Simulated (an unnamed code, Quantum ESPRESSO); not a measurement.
# TbAl3 (Pm-3m): what goes wrong in a phonon run, part 2 of 2

What do faulty inputs do to a phonon run on TbAl3 (Pm-3m)?

Quantum ESPRESSO 7.5; DFT PBEsol, scalar-relativistic, plane waves, PseudoDojo norm-conserving, 4f in core pseudopotentials.

So far. Step 3 (Zone-centre response): The acoustic modes at Γ come out as far as 4.1 cm⁻¹ from zero, where they should vanish, a small numerical error.

### Step 5. Linear response at Γ: a cutoff far too low

The response is run on the faulty ground state of the step before.

It starts from a fresh copy of the ground state of step 4.

Input file ph.in:

```
phonons
 &inputph
    prefix='x',
    outdir='./tmp',
    fildyn='b.dyn',
    tr2_ph=1.0d-18,
    alpha_mix(1)=0.4,
    nmix_ph=8,
    niter_ph=50,
 /
0.000000000 0.000000000 0.000000000
```

Run with:

```console
> OMP_NUM_THREADS=1 mpirun -n 4 ph.x -nk 4 -in ph.in > ph.out
```

The program printed:

```text
[banners, grids, parts of the stress and lines that vanish by symmetry left out]
[banner, memory and clock lines left out]
Program PHONON v.7.5

     ./tmp/x.save/

     IMPORTANT: XC functional enforced from input :
     Exchange-correlation= PBESOL
                           (   1   4  10   8   0   0   0)
     Any further DFT definition will be discarded
     Please, verify this is what you really want

     G-vector sticks info

     Check: negative core charge=   -0.000701
     Reading collected, re-writing distributed wavefunctions in ./tmp/

     Number and degeneracy of irreps per q-point
       N         xq(1)         xq(2)         xq(3)   N irreps
       1   0.000000000   0.000000000   0.000000000       4
        3   3   3   3

     Calculation of q =    0.0000000   0.0000000   0.0000000

     phonons

     bravais-lattice index     =            0
     lattice parameter (alat)  =       7.9683  a.u.
     unit-cell volume          =     505.9311 (a.u.)^3
     number of atoms/cell      =            4
     number of atomic types    =            2
     kinetic-energy cut-off    =       6.0000  Ry
     charge density cut-off    =      24.0000  Ry
     convergence threshold     =      1.0E-18
     beta                      =       0.4000
     number of iterations used =            8
     Exchange-correlation= PBESOL
                           (   1   4  10   8   0   0   0)

     celldm(1)=    7.96827  celldm(2)=    0.00000  celldm(3)=    0.00000
     celldm(4)=    0.00000  celldm(5)=    0.00000  celldm(6)=    0.00000

     crystal axes: (cart. coord. in units of alat)
               a(1) = (  1.0000  0.0000  0.0000 )
               a(2) = (  0.0000  1.0000  0.0000 )
               a(3) = (  0.0000  0.0000  1.0000 )

     reciprocal axes: (cart. coord. in units 2 pi/alat)
               b(1) = (  1.0000  0.0000  0.0000 )
               b(2) = (  0.0000  1.0000  0.0000 )
               b(3) = (  0.0000  0.0000  1.0000 )

     Atoms inside the unit cell:

     Cartesian axes

     site n.  atom      mass           positions (alat units)
        1  Tb    158.9254   tau(    1) = (    0.00000    0.00000    0.00000  )
        2  Al     26.9815   tau(    2) = (    0.50000    0.50000    0.00000  )
        3  Al     26.9815   tau(    3) = (    0.50000    0.00000    0.50000  )
        4  Al     26.9815   tau(    4) = (    0.00000    0.50000    0.50000  )

     Computing dynamical matrix for
                    q = (   0.0000000   0.0000000   0.0000000 )

     49 Sym.Ops. (with q -> -q+G )

     G cutoff =   38.5993  (   1021 G-vectors)     FFT grid: ( 15, 15, 15)

     number of k points=    35  Marzari-Vanderbilt smearing, width (Ry)=  0.0200
                       cart. coord. in units 2pi/alat
        k(    1) = (   0.0000000   0.0000000   0.0000000), wk =   0.0039062
        k(    2) = (   0.0000000   0.0000000   0.1250000), wk =   0.0234375
        k(    3) = (   0.0000000   0.0000000   0.2500000), wk =   0.0234375
        [... further k-points left out ...]

     PseudoPot. # 1 for Tb read from file:
     ./pseudo/Tb.upf
     Pseudo is Norm-conserving + core correction, Zval = 11.0
     Using radial grid of 1792 points,  7 beta functions with:
                l(1) =   0
                l(2) =   0
                l(3) =   1
                l(4) =   1
                l(5) =   2
                l(6) =   2
                l(7) =   3

     PseudoPot. # 2 for Al read from file:
     ./pseudo/Al.upf
     Pseudo is Norm-conserving + core correction, Zval =  3.0
     Using radial grid of 1876 points,  6 beta functions with:
                l(1) =   0
                l(2) =   0
                l(3) =   1
                l(4) =   1
                l(5) =   2
                l(6) =   2

     Mode symmetry, O_h (m-3m)  point group:

     Atomic displacements:
     There are    4 irreducible representations

     Representation     1      3 modes -  To be done

     Representation     2      3 modes -  To be done

     Representation     3      3 modes -  To be done

     Representation     4      3 modes -  To be done

     Alpha used in Ewald sum =   0.2000

     Representation #   1 modes #   1   2   3

     Self-consistent Calculation
      thresh= 1.000E-02 alpha_mix =  0.400 |ddv_scf|^2 =  5.856E-07
      thresh= 7.653E-05 alpha_mix =  0.400 |ddv_scf|^2 =  5.388E-09
      thresh= 7.340E-06 alpha_mix =  0.400 |ddv_scf|^2 =  1.609E-09
      thresh= 4.011E-06 alpha_mix =  0.400 |ddv_scf|^2 =  3.888E-11
      thresh= 6.235E-07 alpha_mix =  0.400 |ddv_scf|^2 =  1.466E-13
      thresh= 3.829E-08 alpha_mix =  0.400 |ddv_scf|^2 =  1.734E-14
      thresh= 1.317E-08 alpha_mix =  0.400 |ddv_scf|^2 =  7.735E-16
      thresh= 2.781E-09 alpha_mix =  0.400 |ddv_scf|^2 =  1.153E-18
      thresh= 1.074E-10 alpha_mix =  0.400 |ddv_scf|^2 =  3.205E-19

     End of self-consistent calculation

     Convergence has been achieved

     Representation #   2 modes #   4   5   6

     Self-consistent Calculation
      thresh= 1.000E-02 alpha_mix =  0.400 |ddv_scf|^2 =  6.431E-07
      thresh= 8.020E-05 alpha_mix =  0.400 |ddv_scf|^2 =  5.129E-09
      thresh= 7.162E-06 alpha_mix =  0.400 |ddv_scf|^2 =  1.577E-09
      thresh= 3.972E-06 alpha_mix =  0.400 |ddv_scf|^2 =  1.281E-11
      thresh= 3.579E-07 alpha_mix =  0.400 |ddv_scf|^2 =  2.215E-13
[...]
End of self-consistent calculation

     Convergence has been achieved

     Representation #   3 modes #   7   8   9

     Self-consistent Calculation
[...]
End of self-consistent calculation

     Convergence has been achieved

     Representation #   4 modes #  10  11  12

     Self-consistent Calculation
[...]
thresh= 1.390E-05 alpha_mix =  0.400 |ddv_scf|^2 =  5.289E-09
      thresh= 7.273E-06 alpha_mix =  0.400 |ddv_scf|^2 =  2.527E-10
      thresh= 1.590E-06 alpha_mix =  0.400 |ddv_scf|^2 =  6.911E-12
      thresh= 2.629E-07 alpha_mix =  0.400 |ddv_scf|^2 =  1.075E-13
      thresh= 3.279E-08 alpha_mix =  0.400 |ddv_scf|^2 =  3.006E-15
      thresh= 5.483E-09 alpha_mix =  0.400 |ddv_scf|^2 =  4.313E-17
      thresh= 6.568E-10 alpha_mix =  0.400 |ddv_scf|^2 =  3.709E-19

     End of self-consistent calculation

     Convergence has been achieved

     Number of q in the star =    1
     List of q in the star:
          1   0.000000000   0.000000000   0.000000000

     Diagonalizing the dynamical matrix

     q = (    0.000000000   0.000000000   0.000000000 )

 **************************************************************************
     freq (    1) =      -1.120001 [THz] =     -37.359200 [cm-1]
     freq (    2) =      -1.120001 [THz] =     -37.359200 [cm-1]
     freq (    3) =      -1.120001 [THz] =     -37.359200 [cm-1]
     freq (    4) =       5.402479 [THz] =     180.207314 [cm-1]
     freq (    5) =       5.402479 [THz] =     180.207314 [cm-1]
     freq (    6) =       5.402479 [THz] =     180.207314 [cm-1]
     freq (    7) =       8.080886 [THz] =     269.549350 [cm-1]
     freq (    8) =       8.080886 [THz] =     269.549350 [cm-1]
     freq (    9) =       8.080886 [THz] =     269.549350 [cm-1]
     freq (   10) =       9.166248 [THz] =     305.753112 [cm-1]
     freq (   11) =       9.166248 [THz] =     305.753112 [cm-1]
     freq (   12) =       9.166248 [THz] =     305.753112 [cm-1]
 **************************************************************************

     Mode symmetry, O_h (m-3m)  point group:

     freq (   1-   3) =        -37.4  [cm-1]   --> T_1u G_15  G_4- I
     freq (   4-   6) =        180.2  [cm-1]   --> T_1u G_15  G_4- I
     freq (   7-   9) =        269.5  [cm-1]   --> T_2u G_25  G_5-
     freq (  10-  12) =        305.8  [cm-1]   --> T_1u G_15  G_4- I
```

The program raised no error, yet the settings are not those of a careful run.

The fault: a cutoff far too low; the modes run from -37 to 306 cm⁻¹, where the sound run has -4 to 283 cm⁻¹.

The basis can't describe the potentials; the cutoff belongs at or above the value recommended for the files.

### Step 6. Ground state: a cutoff typed in eV

A fault is put into the input on purpose.

Input file scf.in:

```
 &control
    calculation='scf',
    prefix='x',
    outdir='./tmp',
    pseudo_dir='./pseudo',
    tprnfor=.true.,
    tstress=.true.,
 /
 &system
    ibrav=0,
    nat=4,
    ntyp=2,
    ecutwfc=571,
    input_dft='pbesol',
    occupations='smearing',
    smearing='mv',
    degauss=0.02,
 /
 &electrons
    conv_thr=1.0d-10,
    mixing_beta=0.7,
    electron_maxstep=60,
 /
ATOMIC_SPECIES
 Tb    158.9254  Tb.upf
 Al     26.9815  Al.upf
CELL_PARAMETERS angstrom
     4.216624352    0.000000000    0.000000000
     0.000000000    4.216624352    0.000000000
     0.000000000    0.000000000    4.216624352
ATOMIC_POSITIONS crystal
 Tb     0.000000000   0.000000000   0.000000000
 Al     0.500000000   0.500000000   0.000000000
 Al     0.500000000   0.000000000   0.500000000
 Al     0.000000000   0.500000000   0.500000000
K_POINTS automatic
 8 8 8 0 0 0
```

Run with:

```console
> OMP_NUM_THREADS=1 mpirun -n 4 pw.x -nk 4 -in scf.in > scf.out
```

The program printed:

```text
[banners, grids, parts of the stress and lines that vanish by symmetry left out]
[banner, memory and clock lines left out]
Program PWSCF v.7.5

[...]
Exchange-correlation= PBESOL
                           (   1   4  10   8   0   0   0)
[...]
kinetic-energy cutoff     =     571.0000  Ry
     charge density cutoff     =    2284.0000  Ry
     scf convergence threshold =      1.0E-10
[...]
Exchange-correlation= PBESOL
                           (   1   4  10   8   0   0   0)
[...]
48 Sym. Ops., with inversion, found
[...]
number of k points=    35  Marzari-Vanderbilt smearing, width (Ry)=  0.0200
[...]
iteration #  2     ecut=   571.00 Ry     beta= 0.70
     Davidson diagonalization with overlap

[key lines of the parts left out:]
total energy              =     -99.13270476 Ry
```

The run was cut off at its time limit.

The fault: a cutoff typed in eV.

pw.x reads Rydberg, so the basis is 13.6 times higher in energy and about 50 times larger than meant.

### Step 7. What came out

```
A cutoff far too low (pw.x) : ran to the end; the pressure is -128.8 GPa against -0.04700 GPa in the sound run
A cutoff far too low (ph.x) : ran to the end; the modes run from -37 to 306 cm⁻¹, where the sound run has -4 to 283 cm⁻¹
A cutoff typed in eV (pw.x) : cut off at the time limit
```

**Reading.** It runs on without an error for a cutoff far too low; there the results, not the exit status, have to be read. With a cutoff typed in eV the run met its time limit without a result.

[Host names and launcher messages were left out of these logs when they were recorded.]

[Logs are printed without paths, hosts, clocks, repeated set-up lines and the standing remarks that a program may print on its own settings, such as how far it seeks lower states.]

[Hosts, paths, dates, database ids (printed as entryN), source tags and the programs' standing remarks are cut or masked in the printed files.]
